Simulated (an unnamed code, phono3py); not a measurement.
# CaO (Lime, Fm-3m): thermal conductivity with phono3py, part 3 of 5

The second- and third-order constants of CaO (Lime) come from an earlier supercell run; what does phono3py make of them?

Experimental results on record:
- thermal conductivity 27 W/m/K near room temperature (given in “Combining the AFLOW GIBBS and Elastic Libraries to efficiently and robustly screen thermo-mechanical properties of solids”, 2017, arXiv:1611.05714)
- thermal conductivity 27 W/m/K near room temperature (given in “Predicting the lattice thermal conductivity of solids by solving the Boltzmann transport equation: AFLOW - AAPL an automated, accurate and efficient framework”, 2017, arXiv:1611.05481)

phono3py 4.10.0; DFT LDA, scalar-relativistic, plane waves, PAW; phono3py on the unnamed code's force constants.

So far, κ at 300 K (W/m/K): step 2 (relaxation-time solution) 36.8; step 9 (q-mesh of the transport sums 21×21×21) 36.8; step 10 (q-mesh of the transport sums 27×27×27) 36.6; step 12 (boundary mean free path 0.01 micrometre) 8.96; step 13 (boundary mean free path 0.03 micrometre) 15.2.

## Step 14: Direct solution of the linearised equation, third order supercell 3×3×3, supercell 6×6×6

Solving the linearised equation directly keeps the heat that normal processes pass on between modes; it is dearer, so the mesh may be smaller.

phono3py.yaml

```yaml
phono3py:
  version: "4.10.0"
  frequency_unit_conversion_factor: 15.633302
  symmetry_tolerance: 1.00000e-05

physical_unit:
  atomic_mass: "AMU"
  length: "angstrom"

space_group:
  type: "Fm-3m"
  number: 225
  Hall_symbol: "-F 4 2 3"

primitive_matrix:
- [  1.000000000000000,  0.000000000000000,  0.000000000000000 ]
- [  0.000000000000000,  1.000000000000000,  0.000000000000000 ]
- [  0.000000000000000,  0.000000000000000,  1.000000000000000 ]

supercell_matrix:
- [   3,   0,   0 ]
- [   0,   3,   0 ]
- [   0,   0,   3 ]

# [primitive_cell block left out]
unit_cell:
  lattice:
  - [     0.000000000000000,     2.353950934400000,     2.353950934400000 ] # a
  - [     2.353950934400000,     0.000000000000000,     2.353950934400000 ] # b
  - [     2.353950934400000,     2.353950934400000,     0.000000000000000 ] # c
  points:
  - symbol: Ca # 1
    coordinates: [  0.000000000000000,  0.000000000000000,  0.000000000000000 ]
    mass: 40.078000
    reduced_to: 1
  - symbol: O # 2
    coordinates: [  0.500000000000000,  0.500000000000000,  0.500000000000000 ]
    mass: 15.999000
    reduced_to: 2

# [supercell block left out]
phonon_supercell_matrix:
- [   6,   0,   0 ]
- [   0,   6,   0 ]
- [   0,   0,   6 ]

# [phonon_primitive_cell block left out]
# [phonon_supercell block left out]
nac:
  born_effective_charge:
  - # 1 (Ca)
    - [  2.375074346183468,  0.000000000000000,  0.000000000000000 ]
    - [  0.000000000000000,  2.375074346183468,  0.000000000000000 ]
    - [  0.000000000000000,  0.000000000000000,  2.375074346183468 ]
  - # 2 (O)
    - [ -2.375074346183468,  0.000000000000000,  0.000000000000000 ]
    - [  0.000000000000000, -2.375074346183468,  0.000000000000000 ]
    - [  0.000000000000000,  0.000000000000000, -2.375074346183468 ]
  dielectric_constant:
    - [  3.870107871076391,  0.000000000000000,  0.000000000000000 ]
    - [  0.000000000000000,  3.870107871076392,  0.000000000000000 ]
    - [  0.000000000000000,  0.000000000000000,  3.870107871076392 ]
  unit_conversion_factor: 14.399645
```

The run is started by

```sh
$ phono3py phono3py.yaml --mesh 13 13 13 --lbte --isotope --ts 100 300 600
```

Output:

```text
[banner, memory and clock lines left out]
Rust backend (phonors) using rayon (4 threads).
Running in phono3py.load mode.
Spglib version 2.8.0
----------------------------- General settings -----------------------------
Run mode: conductivity-LBTE
HDF5 data compression filter: gzip
Crystal structure was read from "phono3py.yaml".
Supercell (dim): [3 3 3]
Phonon supercell (dim-fc2): [6 6 6]
Primitive matrix:
  [1. 0. 0.]
  [0. 1. 0.]
  [0. 0. 1.]
Spacegroup: Fm-3m (225)
Use -v option to watch primitive cell, unit cell, and supercell structures.
NAC parameters were read from "phono3py.yaml".
fc3 was read from "fc3.hdf5".
fc2 was read from "fc2.hdf5".
----------------------------- Force constants ------------------------------
Max drift of fc3: -0.00000000 (xyx) -0.00000000 (xyx) -0.00000000 (xxy)
Max drift of fc2: -0.00000000 (zz) -0.00000000 (zz)
--------------------------- Calculation settings ---------------------------
Non-analytical term correction (NAC): True
NAC unit conversion factor:  14.39964
BZ integration: Tetrahedron-method
Temperatures: 100.0  300.0  600.0
Cutoff frequency: 0.01
Mesh sampling: [ 13 13 13 ]
Generating grid system ... [ 13 13 13 ]
fc3-r2q-transformation over three atoms: True
--------------------------- Phonon calculations ----------------------------
  PRB 50, 13035(R) (1994), PRB 55, 10355 (1997)
  G-cutoff distance: 1.40, Number of G-points: 307, Lambda: 0.29
Running harmonic phonon calculations...
------------------- Lattice thermal conductivity (LBTE) -------------------
Running heat capacity calculations...
Running velocity calculations...
Running isotope scattering calculations with tetrahedron method...
======================= Grid point 0 (1/84) =======================
q-point: ( 0.00  0.00  0.00)
Boundary mean free path (millimeter): 1000.000
Mass variance parameters: 2.98e-04 3.36e-05
Number of triplets: 84
Frequency     group velocity (x, y, z)     |gv|
  -0.000   (   0.000    0.000    0.000)    0.000
  -0.000   (   0.000    0.000    0.000)    0.000
   0.000   (   0.000    0.000    0.000)    0.000
   8.697   (   0.000    0.000    0.000)    0.000
   8.697   (   0.000    0.000    0.000)    0.000
   8.697   (   0.000    0.000    0.000)    0.000
======================= Grid point 1 (2/84) =======================
q-point: ( 0.08  0.00  0.00)
Boundary mean free path (millimeter): 1000.000
Mass variance parameters: 2.98e-04 3.36e-05
Number of triplets: 231
Frequency     group velocity (x, y, z)     |gv|
   1.417   ( -28.237   28.237   28.237)   48.907
   1.417   ( -28.237   28.237   28.237)   48.907
   2.301   ( -46.384   46.384   46.384)   80.340
   8.759   (  -2.565    2.565    2.565)    4.443
   8.759   (  -2.565    2.565    2.565)    4.443
  17.002   (   3.029   -3.029   -3.029)    5.247
[81 grid points left out]
======================= Grid point 605 (84/84) =======================
q-point: ( 0.69  0.46  0.23)
Boundary mean free path (millimeter): 1000.000
Mass variance parameters: 2.98e-04 3.36e-05
Number of triplets: 595
Frequency     group velocity (x, y, z)     |gv|
   7.319   (   0.000    0.232   19.579)   19.580
   8.041   (  -0.000   23.698    4.463)   24.114
   8.613   (   0.000  -14.361  -18.114)   23.116
  10.430   (   0.000   16.933    2.228)   17.079
  10.486   (  -0.000  -10.267   19.618)   22.142
  11.472   (   0.000   -2.133  -29.421)   29.498
=================== End of collection of collisions ===================
- Collision matrix shape (1, 3, 84, 6, 3, 84, 6, 3)
- Averaging collision matrix elements by phonon degeneracy [0.021s]
- Making collision matrix symmetric (Rust) [0.002s]
Diagonalize by scipy.linalg.lapack.dsyev sum=2.8e+01 d=0.0e+00 [3.119s]
Pinv by ignoring 528/1512 dims under abs(eig)<1.0e-08 (np.dot) [0.002s]
----------- Thermal conductivity (W/m-k) with tetrahedron method -----------
#  T(K)        xx         yy         zz         yz         xz         xy
  100.0     139.404    139.404    139.404      0.000      0.000     -0.000
  (RTA)     129.852    129.852    129.852      0.000      0.000     -0.000
Diagonalize by scipy.linalg.lapack.dsyev sum=6.6e+01 d=-1.4e-14 [3.095s]
Pinv by ignoring 528/1512 dims under abs(eig)<1.0e-08 (np.dot) [0.002s]
#  T(K)        xx         yy         zz         yz         xz         xy
  300.0      37.106     37.106     37.106      0.000      0.000     -0.000
  (RTA)      34.766     34.766     34.766      0.000      0.000     -0.000
Diagonalize by scipy.linalg.lapack.dsyev sum=1.3e+02 d=0.0e+00 [3.148s]
Pinv by ignoring 528/1512 dims under abs(eig)<1.0e-08 (np.dot) [0.002s]
#  T(K)        xx         yy         zz         yz         xz         xy
  600.0      18.711     18.711     18.711      0.000      0.000     -0.000
  (RTA)      17.552     17.552     17.552      0.000      0.000     -0.000
Thermal conductivity related properties were written into
"kappa-m131313.hdf5".
Eigenvalues of collision matrix were written into "coleigs-m131313.hdf5"
Summary of calculation was written in "phono3py.yaml".
```

Elapsed: 20 s, on 4 threads of Arm Neoverse V1, shared host; peak memory 0.35 GiB.

This step gave:

```yaml
kappa_at_300_k: 37.11 W/m/K
kappa_xx_yy_zz_at_300_k: 37.11, 37.11, 37.11 W/m/K
```

W/m/K. Kappa, by row:

| T (K) | xx | yy | zz | yz | xz | xy | RTA mean |
| --- | --- | --- | --- | --- | --- | --- | --- |
| 100 | 139.4 | 139.4 | 139.4 | 0 | 0 | 0 | 129.9 |
| 300 | 37.11 | 37.11 | 37.11 | 0 | 0 | 0 | 34.77 |
| 600 | 18.71 | 18.71 | 18.71 | 0 | 0 | 0 | 17.55 |

On this mesh the direct solution gives 37.1 W/(m K) at 300 K; the base run used another mesh, so the two can't be set side by side.

## Step 15: Adding coherences, third order supercell 3×3×3, supercell 6×6×6

Close branches can carry heat by tunnelling between them, which the particle picture leaves out.

phono3py.yaml is that of step 14.

The run is started by

```sh
$ phono3py phono3py.yaml --mesh 23 23 23 --br --isotope --tt smm19 --ts 100 150 200 300 400 500 600 800
```

Output:

```text
[banner, memory and clock lines left out]
Rust backend (phonors) using rayon (4 threads).
Running in phono3py.load mode.
Spglib version 2.8.0
----------------------------- General settings -----------------------------
Run mode: conductivity-RTA
HDF5 data compression filter: gzip
Crystal structure was read from "phono3py.yaml".
Supercell (dim): [3 3 3]
Phonon supercell (dim-fc2): [6 6 6]
Primitive matrix:
  [1. 0. 0.]
  [0. 1. 0.]
  [0. 0. 1.]
Spacegroup: Fm-3m (225)
Use -v option to watch primitive cell, unit cell, and supercell structures.
NAC parameters were read from "phono3py.yaml".
fc3 was read from "fc3.hdf5".
fc2 was read from "fc2.hdf5".
----------------------------- Force constants ------------------------------
Max drift of fc3: -0.00000000 (xyx) -0.00000000 (xyx) -0.00000000 (xxy)
Max drift of fc2: -0.00000000 (zz) -0.00000000 (zz)
--------------------------- Calculation settings ---------------------------
Non-analytical term correction (NAC): True
NAC unit conversion factor:  14.39964
BZ integration: Tetrahedron-method
Temperature:  100.0  150.0  200.0  300.0  400.0 ... 800.0
Cutoff frequency: 0.01
Mesh sampling: [ 23 23 23 ]
Generating grid system ... [ 23 23 23 ]
fc3-r2q-transformation over three atoms: True
Optional transport type: SMM19
--------------------------- Phonon calculations ----------------------------
  PRB 50, 13035(R) (1994), PRB 55, 10355 (1997)
  G-cutoff distance: 1.40, Number of G-points: 307, Lambda: 0.29
Running harmonic phonon calculations...
-------------------- Lattice thermal conductivity (RTA) --------------------
Running heat capacity calculations...
Running velocity calculations...
Running isotope scattering calculations with tetrahedron method...
======================= Grid point 0 (1/364) =======================
q-point: ( 0.00  0.00  0.00)
Boundary mean free path (millimeter): 1000.000
Mass variance parameters: 2.98e-04 3.36e-05
Number of triplets: 364
Frequency     group velocity (x, y, z)     |gv|
  -0.000   (   0.000    0.000    0.000)    0.000
  -0.000   (   0.000    0.000    0.000)    0.000
   0.000   (   0.000    0.000    0.000)    0.000
   8.697   (   0.000    0.000    0.000)    0.000
   8.697   (   0.000    0.000    0.000)    0.000
   8.697   (   0.000    0.000    0.000)    0.000
======================= Grid point 1 (2/364) =======================
q-point: ( 0.04  0.00  0.00)
Boundary mean free path (millimeter): 1000.000
Mass variance parameters: 2.98e-04 3.36e-05
Number of triplets: 1156
Frequency     group velocity (x, y, z)     |gv|
   0.807   ( -28.930   28.930   28.930)   50.108
   0.807   ( -28.930   28.930   28.930)   50.108
   1.306   ( -46.945   46.945   46.945)   81.312
   8.716   (  -1.425    1.425    1.425)    2.469
   8.716   (  -1.425    1.425    1.425)    2.469
  17.054   (   1.841   -1.841   -1.841)    3.188
[361 grid points left out]
======================= Grid point 2943 (364/364) =======================
q-point: (-0.26  0.48  0.22)
Boundary mean free path (millimeter): 1000.000
Mass variance parameters: 2.98e-04 3.36e-05
Number of triplets: 3180
Frequency     group velocity (x, y, z)     |gv|
   7.425   (  18.147    4.850    0.000)   18.784
   8.259   ( -18.829   19.884    0.000)   27.384
   8.351   (   2.359  -20.843   -0.000)   20.976
  10.439   (  13.397   15.465    0.000)   20.461
  10.662   (   1.521  -17.180   -0.000)   17.248
  11.257   ( -18.897    4.655   -0.000)   19.462
=================== End of collection of collisions ===================
----------- Thermal conductivity (W/m-k) with tetrahedron method -----------
#          T(K)        xx         yy         zz         yz         xz         xy
K_intra   100.0     150.571    150.571    150.571      0.000      0.000     -0.000
K_intra   150.0      80.336     80.336     80.336      0.000      0.000     -0.000
K_intra   200.0      56.772     56.772     56.772      0.000      0.000     -0.000
K_intra   300.0      36.804     36.804     36.804      0.000      0.000     -0.000
K_intra   400.0      27.512     27.512     27.512      0.000      0.000     -0.000
K_intra   500.0      22.034     22.034     22.034      0.000      0.000     -0.000
K_intra   600.0      18.397     18.397     18.397      0.000      0.000     -0.000
K_intra   800.0      13.849     13.849     13.849      0.000      0.000     -0.000

K_inter   100.0       0.098      0.098      0.098      0.000      0.000     -0.000
K_inter   150.0       0.120      0.120      0.120      0.000      0.000     -0.000
K_inter   200.0       0.143      0.143      0.143      0.000      0.000     -0.000
K_inter   300.0       0.175      0.175      0.175      0.000     -0.000     -0.000
K_inter   400.0       0.197      0.197      0.197      0.000     -0.000     -0.000
K_inter   500.0       0.214      0.214      0.214      0.000     -0.000     -0.000
K_inter   600.0       0.228      0.228      0.228      0.000     -0.000     -0.000
K_inter   800.0       0.253      0.253      0.253      0.000     -0.000     -0.000

K_TOT     100.0     150.669    150.669    150.669      0.000      0.000     -0.000
K_TOT     150.0      80.457     80.457     80.457      0.000      0.000     -0.000
K_TOT     200.0      56.915     56.915     56.915      0.000      0.000     -0.000
K_TOT     300.0      36.980     36.980     36.980      0.000      0.000     -0.000
K_TOT     400.0      27.709     27.709     27.709      0.000      0.000     -0.000
K_TOT     500.0      22.247     22.247     22.247      0.000      0.000     -0.000
K_TOT     600.0      18.625     18.625     18.625      0.000      0.000     -0.000
K_TOT     800.0      14.103     14.103     14.103      0.000      0.000     -0.000

Thermal conductivity related properties were written into
"kappa-m232323.hdf5".
Summary of calculation was written in "phono3py.yaml".
```

It took 2.4 min on 4 threads; peak memory 0.35 GiB; 9.3 min of CPU time.

Numbers from this step:

- κ at 300 K: 36.98 W/m/K
- κ xx, yy, zz at 300 K: 36.98, 36.98, 36.98 W/m/K

W/m/K. Kappa, by row:

| T (K) | xx | yy | zz | yz | xz | xy | intra mean | inter mean |
| --- | --- | --- | --- | --- | --- | --- | --- | --- |
| 100 | 150.7 | 150.7 | 150.7 | 0 | 0 | 0 | 150.6 | 0.09827 |
| 150 | 80.46 | 80.46 | 80.46 | 0 | 0 | 0 | 80.34 | 0.1204 |
| 200 | 56.92 | 56.92 | 56.92 | 0 | 0 | 0 | 56.77 | 0.1432 |
| 300 | 36.98 | 36.98 | 36.98 | 0 | 0 | 0 | 36.8 | 0.1755 |
| 400 | 27.71 | 27.71 | 27.71 | 0 | 0 | 0 | 27.51 | 0.197 |
| 500 | 22.25 | 22.25 | 22.25 | 0 | 0 | 0 | 22.03 | 0.2137 |
| 600 | 18.63 | 18.63 | 18.63 | 0 | 0 | 0 | 18.4 | 0.228 |
| 800 | 14.1 | 14.1 | 14.1 | 0 | 0 | 0 | 13.85 | 0.2532 |

κ at 300 K goes from 36.8 in the base run to 37.0 W/(m K).

## Step 16: Gaussian smearing, third order supercell 3×3×3, supercell 6×6×6

A Gaussian replaces the tetrahedron method for energy conservation; its width must match the mesh.

phono3py.yaml is that of step 15.

The run is started by

```sh
$ phono3py phono3py.yaml --mesh 23 23 23 --br --isotope --sigma 0.05 --ts 100 300 600
```

Output:

```text
[banner, memory and clock lines left out]
Rust backend (phonors) using rayon (4 threads).
Running in phono3py.load mode.
Spglib version 2.8.0
----------------------------- General settings -----------------------------
Run mode: conductivity-RTA
HDF5 data compression filter: gzip
Crystal structure was read from "phono3py.yaml".
Supercell (dim): [3 3 3]
Phonon supercell (dim-fc2): [6 6 6]
Primitive matrix:
  [1. 0. 0.]
  [0. 1. 0.]
  [0. 0. 1.]
Spacegroup: Fm-3m (225)
Use -v option to watch primitive cell, unit cell, and supercell structures.
NAC parameters were read from "phono3py.yaml".
fc3 was read from "fc3.hdf5".
fc2 was read from "fc2.hdf5".
----------------------------- Force constants ------------------------------
Max drift of fc3: -0.00000000 (xyx) -0.00000000 (xyx) -0.00000000 (xxy)
Max drift of fc2: -0.00000000 (zz) -0.00000000 (zz)
--------------------------- Calculation settings ---------------------------
Non-analytical term correction (NAC): True
NAC unit conversion factor:  14.39964
BZ integration: Smearing=0.05
Temperature:  100.0  300.0  600.0
Cutoff frequency: 0.01
Mesh sampling: [ 23 23 23 ]
Generating grid system ... [ 23 23 23 ]
fc3-r2q-transformation over three atoms: True
--------------------------- Phonon calculations ----------------------------
  PRB 50, 13035(R) (1994), PRB 55, 10355 (1997)
  G-cutoff distance: 1.40, Number of G-points: 307, Lambda: 0.29
Running harmonic phonon calculations...
-------------------- Lattice thermal conductivity (RTA) --------------------
Running heat capacity calculations...
Running velocity calculations...
Running isotope scattering calculations sigma=0.05...
======================= Grid point 0 (1/364) =======================
q-point: ( 0.00  0.00  0.00)
Boundary mean free path (millimeter): 1000.000
Mass variance parameters: 2.98e-04 3.36e-05
Number of triplets: 364
Frequency     group velocity (x, y, z)     |gv|
  -0.000   (   0.000    0.000    0.000)    0.000
  -0.000   (   0.000    0.000    0.000)    0.000
   0.000   (   0.000    0.000    0.000)    0.000
   8.697   (   0.000    0.000    0.000)    0.000
   8.697   (   0.000    0.000    0.000)    0.000
   8.697   (   0.000    0.000    0.000)    0.000
======================= Grid point 1 (2/364) =======================
q-point: ( 0.04  0.00  0.00)
Boundary mean free path (millimeter): 1000.000
Mass variance parameters: 2.98e-04 3.36e-05
Number of triplets: 1156
Frequency     group velocity (x, y, z)     |gv|
   0.807   ( -28.930   28.930   28.930)   50.108
   0.807   ( -28.930   28.930   28.930)   50.108
   1.306   ( -46.945   46.945   46.945)   81.312
   8.716   (  -1.425    1.425    1.425)    2.469
   8.716   (  -1.425    1.425    1.425)    2.469
  17.054   (   1.841   -1.841   -1.841)    3.188
[361 grid points left out]
======================= Grid point 2943 (364/364) =======================
q-point: (-0.26  0.48  0.22)
Boundary mean free path (millimeter): 1000.000
Mass variance parameters: 2.98e-04 3.36e-05
Number of triplets: 3180
Frequency     group velocity (x, y, z)     |gv|
   7.425   (  18.147    4.850    0.000)   18.784
   8.259   ( -18.829   19.884    0.000)   27.384
   8.351   (   2.359  -20.843   -0.000)   20.976
  10.439   (  13.397   15.465    0.000)   20.461
  10.662   (   1.521  -17.180   -0.000)   17.248
  11.257   ( -18.897    4.655   -0.000)   19.462
=================== End of collection of collisions ===================
----------- Thermal conductivity (W/m-k) for sigma=0.05 -----------
#  T(K)        xx         yy         zz         yz         xz         xy
  100.0     151.825    151.825    151.825      0.000     -0.000     -0.000
  300.0      37.205     37.205     37.205      0.000     -0.000     -0.000
  600.0      18.598     18.598     18.598      0.000     -0.000     -0.000

Thermal conductivity related properties and sigma 0.05
were written into "kappa-m232323-s0.05.hdf5".
Summary of calculation was written in "phono3py.yaml".
```

Wall time 2.1 min (4 threads); peak memory 0.35 GiB; 8.1 min of CPU time.

Numbers from this step:

```
κ at 300 K            : 37.2 W/m/K
κ xx, yy, zz at 300 K : 37.2, 37.2, 37.2 W/m/K
```

W/m/K. Kappa, by row:

| T (K) | xx | yy | zz | yz | xz | xy |
| --- | --- | --- | --- | --- | --- | --- |
| 100 | 151.8 | 151.8 | 151.8 | 0 | 0 | 0 |
| 300 | 37.2 | 37.2 | 37.2 | 0 | 0 | 0 |
| 600 | 18.6 | 18.6 | 18.6 | 0 | 0 | 0 |

With a width of 0.05 THz κ at 300 K is 37.2 W/(m K), +1.1 % from the tetrahedron value.

(Part 3 of 5 ends here.)

[Logs are printed without paths, hosts, clocks, repeated set-up lines and the standing remarks that a program may print on its own settings, such as how far it seeks lower states.]

[Hosts, paths, dates, database ids (printed as entryN), source tags and the programs' standing remarks are cut or masked in the printed files.]

[A step with changed settings may run another functional than the one named; its input shows which.]
